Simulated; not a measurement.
# GaN (P6_3mc): V_Ga, q = +1, part 2 of 2

One charge state (+1) of a vacancy in GaN (P6_3mc), run in a cell of 72 host atoms with 1 Ga taken out.

Plane-wave PAW DFT, r2SCAN and HSE06; relaxation and single points of a defect supercell at fixed charge in a uniform background.

So far: Starting point; Geometry, r2SCAN.

### Step 3. Single point on the relaxed structure

Level of this step: plane-wave PAW DFT, r2SCAN; single point of a supercell at fixed charge in a uniform background; PAW set soft_1.

Defect states can disperse in a cell of this size, so the energy is taken again at a 2×2×2 shifted mesh, on the relaxed structure. This run also reports how far each state near the gap is spread, and the spin density at the nuclei.

The sampling is now a 2×2×2 shifted mesh.

File qp1_M4.semi/input.yaml:

```yaml
crystal:
  checkpoint: "../qp1_M4.relax.run"
  host: checkpoint
total_charge: 1
basis:
  ecutwfc: 500
  xc_grid: 2
hamiltonian:
  xc: r2scan
  pseudopotentials: { kind: paw, paw: { folder: soft_1 } }
kpoints:
  mp_grid: { grid: [2, 2, 2], shift: [0.5, 0.5, 0.5] }
magnetization:
  spin_polarized: true
  initial_magnetization: 4
  spin_locking: { lock_magnetization: hard }
scf:
  occupations: { method: fermi_dirac, width: 0.01 }
  max_iter: 80
output:
  forces: true
  charged_corrections:
    epsilon: [5.83, 5.83, 6.02]
    static_epsilon: [10.1, 10.1, 11.19]
    defect_position: [0.444444, 0.555556, 0.499553]
  eigenvalues: true
  eigenstates: { localisation: true }
  efg: {}
checkpoint:
  read: "../qp1_M4.relax.run"
  write: "../qp1_M4.semi.run"
  compress: false
  write_wavefunctions: false
  write_every: 100000
```

Launch:

```sh
dft run input.yaml --threads 32 --pin off --max-ram 84787MiB --backend cuda --events-out ev --progress --plain --runs-dir out --max-vram 78GiB
```

Numbers of over 12 decimals in the logs are rounded to 6 here.

What it wrote:

```text
[...]
crystal.checkpoint: the structure is that of <dir>, a `relax` run, at its step 6: its result, under r2scan at a charge of 1 e; 71 atoms read, 0 with a starting moment; crystal.structure_sha256 for this input is
[...]
device memory: the entry about to start is reckoned to put 24.9 GiB on a device that reports 182.5 GiB free (of which the cap on the GPU budget leaves the run 78.0 GiB)
GPU FFT provider: cuFFT
GPU libraries: cuBLAS 13.8.1, cuFFT 12.4.0, cuSOLVER 12.3.2
GPU matrix products: emulated (plane waves: as basis.precision tells), large ones in fixed point in workspaces of 1.00 GiB
Crystal: 71 atoms, lattice volume = 818.845 Å³
Basis set: ecut = 500 eV, 20899 PW (Γ), exchange–correlation on 144×144×160 points (8 copies of the dense FFT grid, shifted against one another)
Bands: 390, of which v1, the nominal top of the filled ones, is band 317 counted from 1 (316 counted from 0)
Symmetry: 1 space group operations
[...]
k-points: 4 of 8 (time reversal used)
[...]
Stability of the state it starts from, as read at its close in the collinear treatment: not read, because the mixer in use, unlike msr1, does not test its closes by its own steps (another_mixer); its run was given moments
Starting moments: Σ|m| = 4 μB on 71 of 71 sites; this step starts from the density that it was given
[...]
GPU buffer pool allocated for 414720 grid points (all kernels)
GPU transforms: local potential: pruned to the plane-wave sphere, on 72×72×75; band sums: pruned to the plane-wave sphere, on 72×72×80
[...]
SCF iter  10: F=-146561.591139 eV  HF=-146561.591139 eV  |Δ(HF+E_count)|=   3.02e-8  Δρ=1.67e-6 (↑1.67e-6 ↓1.63e-6)  dr2=5.96e-8  dr2_τ=4.47e-10  dr2_m=3.41e-10  M=4.000 μB ∫|m|=4.530 μB  Hψ=9284
SCF 1 converged in 10 iterations: F = -146561.591139 eV  dr2 = 5.96e-8
[...]
this state was not tested for a lower state beside it, because the mixer in use, unlike msr1, does not test its closes by its own steps (another_mixer; see scf.mixing.algorithm and scf.lower_state_search)
SCF converged after 10 iterations
Magnetization: 4.0000 μB (319.0000 up, 315.0000 down)
Absolute magnetization: 4.5360 μB (∫|ρ↑−ρ↓|, with the PAW one-centre terms)
[...]
Per-site moments (μB) at R_I (Å): [(0.000163171, 0.800686), (0.0018177, 0.793946), (0.00166662, 0.795017), [... 6 left out ...]
Free energy (F): -146561.591139 eV
[...]
Internal energy: -146561.591135 eV  (E = F + TS)
E sigma→0 (E₀):  -146561.591137 eV
Entropy (-TS):   -0.000004 eV (-0.000 meV/atom)
Fermi energy:    9.112665 (↑ 10.709165, ↓ 9.112086) eV
[...]
--- Forces (eV/Å), atoms counted from 1 ---
  atom   1  Ga    -0.01323662    -0.00363490     0.01535307
  atom   2  Ga    -0.00271545     0.02597645    -0.01047942
  [... 4 atoms left out ...]
  [... 65 more lines of this table ...]
  max |Σ_I F_I| component: 1.60e-2 eV/Å
--- PAW observables at the nuclei: V_zz in 10²¹ V/m², potentials from the cell's mean, atoms counted from 1 ---
  [... 2 lines on atoms farther from the defect left out ...]
  atom   2  Ga V_zz =    +2.742320   η = 0.3045   by run symmetry: allowed
            electrostatic potential = -4134.846057 V   contact ρ = 191344.982703 e/Å³   contact ρ_s (e/Å³): all electrons -0.740026, valence -0.726157
  [...]
F Makov-Payne    = n/a  (the rows are of the electrons' constant alone; dft place-levels tells what screens the charge)
[...]
--- Band table (eV; the first three rows and the last of 8) ---
[...]
```

It took 8 s on 1 × NVIDIA GB200 with 32 threads of Arm Neoverse V2, shared host; peak memory 2.6 GiB; 1.9 min of CPU time.

The column dr2 measures how far the density is from self-consistency, as an energy; F and HF (Harris–Foulkes) agree once it is small.

Under r2SCAN at a 2×2×2 shifted mesh the largest force component on this structure is 0.04 eV/Å.

States next to the filling edge at the first k-point, on the run's own zero (eigenstates.tsv). The participation number counts the atoms that a state is spread over, of 71; bands count from 0.

```
spin  band  energy (eV)  occupation  participation  largest share on  share
down   309        8.472        1.00           40.3               N42   0.06
down   310        8.514        1.00           41.8               N38   0.05
down   311        8.550        1.00           43.9               N31   0.04
down   312        8.586        1.00           42.8               N12   0.04
down   313        8.766        1.00           44.9                N7   0.04
down   314        8.832        1.00           44.6               N70   0.04
down   315        9.448        0.00            8.3               N34   0.22
down   316        9.982        0.00            6.0               N11   0.28
down   317       10.357        0.00            4.7               N39   0.41
down   318       10.522        0.00            4.8               N34   0.38
down   319       13.133        0.00           67.8               N24   0.02
  up   313        8.435        1.00           36.3               N67   0.05
  up   314        8.482        1.00           40.8               N43   0.05
  up   315        8.518        1.00           45.6               N28   0.04
  up   316        8.541        1.00           38.3               N31   0.04
  up   317        8.753        1.00           45.0               N50   0.03
  up   318        8.803        1.00           43.0               N70   0.04
  up   319       13.046        0.00           68.2               N24   0.02
  up   320       13.818        0.00           59.2               N32   0.03
  up   321       13.855        0.00           57.5               N35   0.03
  up   322       14.173        0.00           61.7              Ga49   0.03
  up   323       14.205        0.00           61.0               N19   0.03
```

Under r2SCAN at the first k-point of a 2×2×2 shifted mesh, the highest filled state is spin down, spread over 45 of 71 atoms, and the lowest empty one, 0.62 eV above it, is spin down, spread over 8 of 71 atoms.

The largest moments in the atoms' spheres: N42 0.63, N11 0.63, N34 0.63, N39 0.62, N50 0.08, N27 0.08 μB.

Isotropic hyperfine couplings from the contact spin densities (Fermi contact term with core polarisation, no dipolar part), the largest:

```
atom  isotope  distance from the centre (Å)  contact spin density (e/Å³)  A (MHz)
Ga65     69Ga                          3.21                       -0.742    -29.6
 Ga2     69Ga                          3.21                       -0.740    -29.5
Ga26     69Ga                          3.21                       -0.736    -29.4
Ga40     69Ga                          3.21                       -0.734    -29.2
 Ga9     69Ga                          3.21                       -0.733    -29.2
Ga57     69Ga                          3.21                       -0.732    -29.2
Ga10     69Ga                          3.21                       -0.731    -29.1
Ga33     69Ga                          3.22                       -0.728    -29.0
Ga41     69Ga                          3.21                       -0.728    -29.0
Ga44     69Ga                          3.21                       -0.723    -28.8
```

### Step 4. Geometry, HSE06

A change of functional changes the forces, most of all where a carrier localises, so the structure is relaxed again under HSE06.

The sampling is now one point at (¼, ¼, ¼).

File qp1_M4.hrelax/input.yaml:

```yaml
crystal:
  checkpoint: "../qp1_M4.relax.run"
  host: checkpoint
total_charge: 1
basis:
  ecutwfc: 420
  xc_grid: 2
hamiltonian:
  xc: hse06
  pseudopotentials: { kind: paw, paw: { folder: soft_1 } }
kpoints:
  mp_grid: { grid: [1, 1, 1], shift: [0.25, 0.25, 0.25] }
magnetization:
  spin_polarized: true
  initial_magnetization: 4
  spin_locking: { lock_magnetization: hard }
scf:
  occupations: { method: fixed }
  max_iter: 80
output:
  forces: true
  charged_corrections:
    epsilon: [5.83, 5.83, 6.02]
    static_epsilon: [10.1, 10.1, 11.19]
    defect_position: [0.444444, 0.555556, 0.499553]
relax:
  f_tol: 0.03
  max_steps: 40
  escape_saddle: false
checkpoint:
  write: "../qp1_M4.hrelax.run"
  compress: false
  write_wavefunctions: true
  write_every: 100000
```

What it wrote:

```text
[...]
Warning: kpoints.mp_grid.shift: disabling space-group detection — at a shift other than 0 and half a step a hybrid functional's run that is held to the crystal's symmetry can end above its lowest state, and by default nothing tells of it, so the full k-mesh [...]
[...]
exact exchange: scf.exx.singularity resolves to wigner_seitz, which cuts the screened interaction at the faces of the exchange supercell's Wigner-Seitz cell, so that each pair interacts once, at the shortest of its separations (the periodic images that this [...]
[...]
davidson cushion auto → on  (no smearing: the cushion is to keep the highest requested band from converging to the state above it; pin scf.eigensolver.cushion to override)
[...]
Crystal: 71 atoms, lattice volume = 818.845 Å³
Basis set: ecut = 420 eV, 15995 PW (Γ), exchange–correlation on 128×128×144 points (8 copies of the dense FFT grid, shifted against one another)
[...]
Free energy (F): -146282.419697 eV
Frozen-core exchange: fock
[...]
Internal energy: -146282.419697 eV  (E = F + TS)
E sigma→0 (E₀):  -146282.419697 eV
Fermi energy:    8.227978 (↑ 8.194071, ↓ 8.227978) eV
[...]
--- Forces (eV/Å), atoms counted from 1 ---
  atom   1  Ga    -0.00068989     0.00040543     0.00010552
  atom   2  Ga    -0.00244938    -0.00150568    -0.00310509
  [... 4 atoms left out ...]
  [... 65 more lines of this table ...]
  max |Σ_I F_I| component: 4.19e-4 eV/Å
[...]
--- Band table (eV) ---
[...]
guard bands above this table: 36 of the run's 390 bands. The solve was not asked for them (output.publish_guard_bands: true or output.eigenvalues: true publishes all)
--- Relaxed structure (3 steps of the walk, 3 accepted, 0 SCFs on fresh bases) ---
  F+E_penalty+E_count = -146282.41969680 eV   max|allowed force component| = 8.822e-3 eV/Å
  atoms:
    - { symbol: Ga, position: [0.222661, 0.110783, 0.249218], spin: 0.0 }
    - { symbol: Ga, position: [0.109793, 0.216771, 0.502358], spin: 0.0 }
    [... 4 atoms left out ...]
  [... 65 more lines of this table ...]
[key lines of the parts left out:]
Magnetization: 4.0000 μB (319.0000 up, 315.0000 down)
```

Elapsed: 25 s, on 1 × NVIDIA GB200 with 32 threads; peak memory 2.7 GiB; 2.2 min of CPU time.

The steps of the relaxation:

```
step  energy less that of the first step (eV)  largest force component (eV/Å)
   1                                   0.0000                          0.2053
   2                                  -0.0072                          0.0773
   3                                  -0.0084                          0.0088
```

The atoms that moved most (Å):

```
atom      dx      dy      dz  length
Ga33   0.002  -0.001  -0.011   0.012
 N39   0.000   0.000   0.011   0.011
Ga44   0.000   0.007   0.007   0.010
Ga40   0.000   0.002  -0.010   0.010
 Ga9  -0.002  -0.001  -0.010   0.010
Ga36   0.006  -0.003   0.007   0.010
Ga13  -0.006  -0.003   0.007   0.009
 N34   0.006  -0.004  -0.004   0.008
```

The largest force component ends at 0.0088 eV/Å, within the tolerance of 0.03 eV/Å. The energy fell by 0.01 eV.

The atoms nearest to the centre after the run:

```
atom  distance (Å)
 N34         2.188
 N11         2.193
 N42         2.197
 N39         2.214
Ga10         3.214
Ga26         3.214
 Ga2         3.216
Ga57         3.217
Ga41         3.217
Ga65         3.220
 Ga9         3.222
Ga13         3.222
Ga40         3.223
Ga44         3.223
 N35         3.225
Ga33         3.227
```

### Step 5. Single point on the relaxed structure

This run also reports how far each state near the gap is spread, and the spin density at the nuclei.

File qp1_M4.hyb/input.yaml:

```yaml
crystal:
  checkpoint: "../qp1_M4.hrelax.run"
  host: checkpoint
total_charge: 1
basis:
  ecutwfc: 420
  xc_grid: 2
hamiltonian:
  xc: hse06
  pseudopotentials: { kind: paw, paw: { folder: soft_1 } }
kpoints:
  mp_grid: { grid: [1, 1, 1], shift: [0.25, 0.25, 0.25] }
magnetization:
  spin_polarized: true
  initial_magnetization: 4
  spin_locking: { lock_magnetization: hard }
scf:
  occupations: { method: fermi_dirac, width: 0.01 }
  max_iter: 80
output:
  forces: true
  charged_corrections:
    epsilon: [5.83, 5.83, 6.02]
    static_epsilon: [10.1, 10.1, 11.19]
    defect_position: [0.444444, 0.555556, 0.499553]
  eigenvalues: true
  eigenstates: { localisation: true }
  efg: {}
checkpoint:
  read: "../qp1_M4.hrelax.run"
  write: "../qp1_M4.hyb.run"
  compress: false
  write_wavefunctions: false
  write_every: 100000
```

What it wrote:

```text
[...]
Warning: checkpoint.read: spin seed differs: saved <digest>, current <digest>; [...]
Warning: checkpoint.read: where the exact-exchange loop starts from the saved orbitals it accepts no state on its first cycle, because this run fills its levels by another recipe than the state's run did (scf.occupations, or the total moment that [...]
[...]
Crystal: 71 atoms, lattice volume = 818.845 Å³
Basis set: ecut = 420 eV, 15995 PW (Γ), exchange–correlation on 128×128×144 points (8 copies of the dense FFT grid, shifted against one another)
Bands: 390, of which v1, the nominal top of the filled ones, is band 317 counted from 1 (316 counted from 0)
Symmetry: 1 space group operations
k-points: 1
[...]
SCF 1 converged in 6 iterations: F = -146282.419697 eV  dr2 = 7.73e-8
[...]
hybrid outer 1: dexx = +1.929e-8 eV, tail = 2.25e-7 eV
[...]
SCF 2 converged in 6 iterations: F = -146282.419697 eV  dr2 = 5.74e-11
  Residual-converged pass: ⟨swp⟩=3.0  Hψ=1770  notcnv=0  max |occ|·‖R‖ = 1.9e-7 eV (tolerance 2.7e-7 eV)  dr2=4.17e-11  dr2_m=3.33e-11  dr2_onsite=8.88e-12  max |Δocc| = 0.0e0
[...]
Magnetization: 4.0000 μB (319.0000 up, 315.0000 down)
Absolute magnetization: 4.4907 μB (∫|ρ↑−ρ↓|, with the PAW one-centre terms)
[...]
Per-site moments (μB) at R_I (Å): [(7.022443288273463e-5, 0.800396), (0.00137886, 0.794385), (0.00184872, 0.794385), [... 6 left out ...]
Free energy (F): -146282.419697 eV
Frozen-core exchange: fock
[...]
Internal energy: -146282.419697 eV  (E = F + TS)
E sigma→0 (E₀):  -146282.419697 eV
Fermi energy:    9.029411 (↑ 10.778727, ↓ 9.029238) eV
[...]
--- Forces (eV/Å), atoms counted from 1 ---
  atom   1  Ga    -0.00069942     0.00053206     0.00011012
  atom   2  Ga    -0.00252991    -0.00178382    -0.00303870
  [... 4 atoms left out ...]
  [... 65 more lines of this table ...]
  max |Σ_I F_I| component: 5.94e-5 eV/Å
[...]
atom   2  Ga V_zz =    +2.943740   η = 0.2793   by run symmetry: not_imposed
[...]
--- Band table (eV) ---
[...]
```

Wall time 16 s (1 × NVIDIA GB200 with 32 threads); peak memory 2.8 GiB; 2.9 min of CPU time.

Under HSE06 at one point at (¼, ¼, ¼), the highest filled state is spin down, spread over 44 of 71 atoms, and the lowest empty one, 1.60 eV above it, is spin down, spread over 7 of 71 atoms.

The largest moments in the atoms' spheres: N42 0.64, N34 0.64, N11 0.64, N39 0.64, N27 0.07, N58 0.07 μB.

Isotropic hyperfine couplings from the contact spin densities (Fermi contact term with core polarisation, no dipolar part), the largest:

```
atom  isotope  distance from the centre (Å)  contact spin density (e/Å³)  A (MHz)
Ga41     69Ga                          3.22                       -0.727    -29.0
Ga10     69Ga                          3.21                       -0.712    -28.4
Ga44     69Ga                          3.22                       -0.689    -27.4
Ga57     69Ga                          3.22                       -0.685    -27.3
Ga13     69Ga                          3.22                       -0.678    -27.0
```

From the caveats of place-levels on the HSE06 run of this state at one point at (¼, ¼, ¼), each cut to its opening words:

- charge +1 (4 μB): how wide its charge is, is not read beside other atoms or cores, and a band state would take no correction
- charge +1 (4 μB): its displacements don't fall off away from the defect: farther atoms stand 0.01 Å off the host's places
- charge +1 (4 μB): flagged: stability check not made

### Step 6. What came out

```yaml
charge: +1
total_moment: 4.00 μB, locked in the input
energy_over_the_lowest_state_of_this_charge_uncorrected: 0.03 eV
energy_gained_in_the_first_finished_relaxation_of_this_state_as_set_up: 2.65 eV, from the randomly displaced start
largest_displacement_from_the_ideal_sites_hse06: 0.26 Å, counted against the far atoms
atoms_nearest_to_the_centre_hse06: N 2.19, N 2.19, N 2.20, N 2.21, Ga 3.21, Ga 3.21, Ga 3.22, Ga 3.22, Ga 3.22, Ga 3.22, Ga 3.22, Ga 3.22, Ga 3.22, Ga 3.22 Å
correction_by_place_levels_image_charge_and_alignment_hse06: -0.12 eV
highest_filled_state_at_the_first_k_point_r2scan_2x2x2_shifted_mesh: spin down, spread over 45 of 71 atoms
lowest_empty_state_at_the_first_k_point_r2scan_2x2x2_shifted_mesh: 0.62 eV above it, spin down, spread over 8 of 71 atoms
largest_moment_in_an_atom_s_sphere_r2scan_2x2x2_shifted_mesh: 0.63 μB on N42, 2.2 Å from the centre; 3 others come within a tenth of that
largest_contact_hyperfine_coupling_r2scan_2x2x2_shifted_mesh: -30 MHz (69Ga, Ga65)
highest_filled_state_at_the_first_k_point_hse06_one_point_at: spin down, spread over 44 of 71 atoms
lowest_empty_state_at_the_first_k_point_hse06_one_point_at: 1.60 eV above it, spin down, spread over 7 of 71 atoms
largest_moment_in_an_atom_s_sphere_hse06_one_point_at: 0.64 μB on N42, 2.2 Å from the centre; 3 others come within a tenth of that
largest_contact_hyperfine_coupling_hse06_one_point_at: -29 MHz (69Ga, Ga41)
```

What this shows: At charge +1 the cell relaxes by 2.65 eV from its start (a figure that depends in part on that start) in its first finished relaxation; after the last one (HSE06) atoms stand up to 0.26 Å from the ideal sites; at the first k-point (r2SCAN, 2×2×2 shifted mesh) the highest filled state is spread over 45 of 71 atoms and the lowest empty one lies 0.62 eV above it. place-levels (HSE06) holds charge +1 at 2 μB (lowest), 4 μB (0.04 eV over the lowest) and 0 μB (2.14 eV over the lowest), and puts (+1/0) at 0.64 eV above the valence top, with a gap of 3.20 eV. Another run of this charge, with another spin or start, lies 0.03 eV lower under HSE06 at one point at (¼, ¼, ¼), a margin that sampling or further relaxation can turn. The energy fell by 2.650 eV from the randomly displaced start; against the sites as typed, N42 ends farthest off, by 0.25 Å, once the mean shift is taken out. Under HSE06, from the first step to the last the energy fell by 0.008 eV, and the largest move was 0.012 Å (Ga33). What this leaves open (HSE06 results): one k-point off the zone centre stands for the whole zone.

[Logs are printed without paths, hosts, clocks, repeated set-up lines and the standing remarks that a program may print on its own settings, such as how far it seeks lower states.]

[Hosts, paths, dates, database ids (printed as entryN), source tags and the programs' standing remarks are cut or masked in the printed files.]

[A defect's name tells the site on which it was built; relaxed atoms can leave that site.]

[For some hosts the program warned that the k-mesh of the response run may be too coarse for force constants and the static dielectric constant; such warnings are not shown here.]
